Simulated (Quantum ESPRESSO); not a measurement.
# Li2O (Fm-3m): a worked LO-TO splitting

Wanted: the LO mode of Li2O (Fm-3m) from the TO mode and the field response.

Method: DFT LDA, scalar-relativistic, plane waves, PseudoDojo norm-conserving pseudopotentials, in Quantum ESPRESSO 7.5.

## 1. The relaxed structure

The structure is cubic, space group Fm-3m (No. 225). Conventional cell: a = 4.491 Å, b = 4.491 Å, c = 4.491 Å, α = 90.00°, β = 90.00°, γ = 90.00°. Nearest to Li lie 4 O at 1.94 Å. Nearest to O lie 8 Li at 1.94 Å. Farther neighbours and most contacts between anions are not listed.

This is the cell after its relaxation at this level of theory, not the database cell from which that began.

## 2. What the response run gave

A linear-response run on the relaxed cell, with the response to an electric field; only its zone-centre results are used. Cutoff 84 Ry, k mesh 12×12×12.

What it wrote:

```text
[banners, grids, parts of the stress and lines that vanish by symmetry left out]
Program PHONON v.7.5
     Reading xml data from directory:

[...]
Exchange-correlation= PW
                           (   1   4   0   0   0   0   0)
[...]
kinetic-energy cut-off    =      84.0000  Ry
     charge density cut-off    =     336.0000  Ry
     convergence threshold     =      1.0E-18
[...]
Exchange-correlation= PW
                           (   1   4   0   0   0   0   0)
[...]
q = (   0.0000000   0.0000000   0.0000000 )
     49 Sym.Ops. (with q -> -q+G )
     G cutoff =  613.0018  (  16049 G-vectors)     FFT grid: ( 36, 36, 36)
     number of k points=    72
[...]
Mode symmetry, O_h (m-3m)  point group:
[...]
Dielectric constant
[...]
End of electric fields calculation
          Dielectric constant in cartesian axis
          (       2.897449234      -0.000000000       0.000000000 )
          (      -0.000000000       2.897449234       0.000000000 )
          (       0.000000000       0.000000000       2.897449234 )
          Effective charges (d Force / dE) in cartesian axis without acoustic sum rule applied (asr)
           atom    1  Li    Mean Z*:        0.88896
      Ex  (        0.88896       -0.00000        0.00000 )
      Ey  (       -0.00000        0.88896        0.00000 )
      Ez  (        0.00000       -0.00000        0.88896 )
           atom    2  Li    Mean Z*:        0.88896
      Ex  (        0.88896       -0.00000       -0.00000 )
      Ey  (       -0.00000        0.88896        0.00000 )
      Ez  (       -0.00000        0.00000        0.88896 )
           atom    3  O     Mean Z*:       -1.77785
      Ex  (       -1.77785        0.00000        0.00000 )
      Ey  (        0.00000       -1.77785        0.00000 )
      Ez  (        0.00000        0.00000       -1.77785 )
          Effective charges Sum: Mean:        0.00007
[...]
Effective charges (d Force / dE) in cartesian axis with asr applied:
           atom    1  Li    Mean Z*:        0.88894
[...]
atom    2  Li    Mean Z*:        0.88894
[...]
atom    3  O     Mean Z*:       -1.77787
[...]
Representation #   1 modes #   1   2   3
[...]
End of self-consistent calculation
     Convergence has been achieved
     Representation #   2 modes #   4   5   6
[...]
End of self-consistent calculation
     Convergence has been achieved
     Representation #   3 modes #   7   8   9
[...]
End of self-consistent calculation
     Convergence has been achieved
[...]
Dielectric constant in cartesian axis
          (       2.897449234      -0.000000000       0.000000000 )
          (      -0.000000000       2.897449234       0.000000000 )
          (       0.000000000       0.000000000       2.897449234 )
          Effective charges (d Force / dE) in cartesian axis without acoustic sum rule applied (asr)
           atom    1  Li    Mean Z*:        0.88896
      Ex  (        0.88896       -0.00000        0.00000 )
      Ey  (       -0.00000        0.88896        0.00000 )
      Ez  (        0.00000       -0.00000        0.88896 )
           atom    2  Li    Mean Z*:        0.88896
      Ex  (        0.88896       -0.00000       -0.00000 )
      Ey  (       -0.00000        0.88896        0.00000 )
      Ez  (       -0.00000        0.00000        0.88896 )
           atom    3  O     Mean Z*:       -1.77785
      Ex  (       -1.77785        0.00000        0.00000 )
      Ey  (        0.00000       -1.77785        0.00000 )
      Ez  (        0.00000        0.00000       -1.77785 )
          Effective charges Sum: Mean:        0.00007
[...]
Effective charges (d Force / dE) in cartesian axis with asr applied:
           atom    1  Li    Mean Z*:        0.88894
[...]
atom    2  Li    Mean Z*:        0.88894
[...]
atom    3  O     Mean Z*:       -1.77787
[...]
q = (    0.000000000   0.000000000   0.000000000 )
[...]
freq (    1) =       0.074610 [THz] =       2.488713 [cm-1]
     freq (    2) =       0.074610 [THz] =       2.488713 [cm-1]
     freq (    3) =       0.074610 [THz] =       2.488713 [cm-1]
     freq (    4) =      14.423260 [THz] =     481.108159 [cm-1]
     freq (    5) =      14.423260 [THz] =     481.108159 [cm-1]
     freq (    6) =      14.423260 [THz] =     481.108159 [cm-1]
     freq (    7) =      16.873935 [THz] =     562.853872 [cm-1]
     freq (    8) =      16.873935 [THz] =     562.853872 [cm-1]
     freq (    9) =      16.873935 [THz] =     562.853872 [cm-1]
[...]
Mode symmetry, O_h (m-3m)  point group:
     freq (   1-   3) =          2.5  [cm-1]   --> T_1u G_15  G_4- I
     freq (   4-   6) =        481.1  [cm-1]   --> T_1u G_15  G_4- I
     freq (   7-   9) =        562.9  [cm-1]   --> T_2g G_25' G_5+ R

   JOB DONE.
```

```csv
quantity,value
cell volume Ω (Å³),22.645
mass of Li (u),6.940
mass of O (u),15.999
"Born charge of Li, raw (e)",0.889
"Born charge of O, raw (e)",-1.778
ε∞,2.897
ω(TO) after the sum rule (cm⁻¹),481.1
```

## 3. The calculation

The charges must sum to zero over the cell; taking off their mean, 0.000 e, leaves Z* = -1.778 e on O. In the polar mode O moves against the two Li, so the reduced mass is μ = 16.00 × 13.88 / 29.88 = 7.432 u.

A longitudinal wave builds up a field that adds to the restoring force: ω(LO)² = ω(TO)² + 4π Z*² / (μ Ω ε∞), in Hartree atomic units. With μ = 13548 electron masses and Ω = 152.81 bohr³ the second term is 6.6216e-06 Ha², or 318955 cm⁻² (1 Ha = 219474.6 cm⁻¹).

So ω(LO) = √(231457 + 318955) = 741.9 cm⁻¹, and by the Lyddane-Sachs-Teller relation ε₀ = ε∞ (ω(LO)/ω(TO))² = 6.89.

## 4. Check against the program

The analysis program adds the same non-analytic term to the full matrix, here for q along (1 0 0).

What it wrote:

```text
[banners, grids, parts of the stress and lines that vanish by symmetry left out]
[banner, memory and clock lines left out]
Program DYNMAT v.7.5

     Reading Dynamical Matrix from file g.dyn
     ...Force constants read
     ...epsilon and Z* read

     Polarizability (A^3 units)
     multiply by 0.612564 for Clausius-Mossotti correction
         3.419220   -0.000000    0.000000
        -0.000000    3.419220    0.000000
         0.000000    0.000000    3.419220

     IR activities are in (D/A)^2/amu units

# mode   [cm-1]    [THz]      IR
    1     -0.00   -0.0000    0.0000
    2     -0.00   -0.0000    0.0000
[...]
8    562.84   16.8736    0.0000
    9    741.90   22.2415    9.8119

[end of the log left out, with the tail of the file of modes that dynmat.x writes under the same name]
```

ε₀ comes from the program's run without a direction of q.

```csv
quantity,by hand,program
ω(LO) (cm⁻¹),741.9,741.9
ε₀,6.89,6.89
```

## 5. Outcome

| Property | Result |
| --- | --- |
| TO mode | 481.1 cm⁻¹ |
| LO mode | 741.9 cm⁻¹ |
| static dielectric constant | 6.890 |

The LO mode of Li2O (Fm-3m) lies at 742 cm⁻¹, 261 cm⁻¹ above the TO mode; the formula meets the program within 0.1 cm⁻¹, as it must for a cubic crystal with one polar mode. ω(LO)² − ω(TO)² goes with Z*²/ε∞: an error of 5 % in ε∞ would move the LO mode by 10.3 cm⁻¹, and semilocal functionals tend to overestimate ε∞. These are harmonic values at zero temperature, at the volume of this functional, for the structure held cubic; stability elsewhere in the zone is no part of this calculation.

Wall times in the study that this comes from, which may hold more runs than are used here (LDA, Li2O, 3 atoms, k-mesh 12×12×12, cutoff 84 Ry), on shared hosts:

| program | run | hardware | runs | wall time |
| --- | --- | --- | --- | --- |
| Quantum ESPRESSO's pw.x | SCF | 4 MPI ranks of AMD EPYC 7R43 (Zen 3) | 1 | 7.8 s |
| Quantum ESPRESSO's ph.x | phonons by linear response | 4 MPI ranks of AMD EPYC 7R43 (Zen 3) | 1 | 90 s |
| Quantum ESPRESSO's dynmat.x | zone-centre modes, IR and Raman | 1 thread of AMD EPYC 7R43 (Zen 3) | 2 | 0.76 to 0.78 s each |

Each time is that of one step. Some steps read the files of earlier runs, which need not all be listed here.

[Host names and launcher messages were left out of these logs when they were recorded.]

[Logs are printed without paths, hosts, clocks, repeated set-up lines and the standing remarks that a program may print on its own settings, such as how far it seeks lower states.]

[Hosts, paths, dates, database ids (printed as entryN), source tags and the programs' standing remarks are cut or masked in the printed files.]
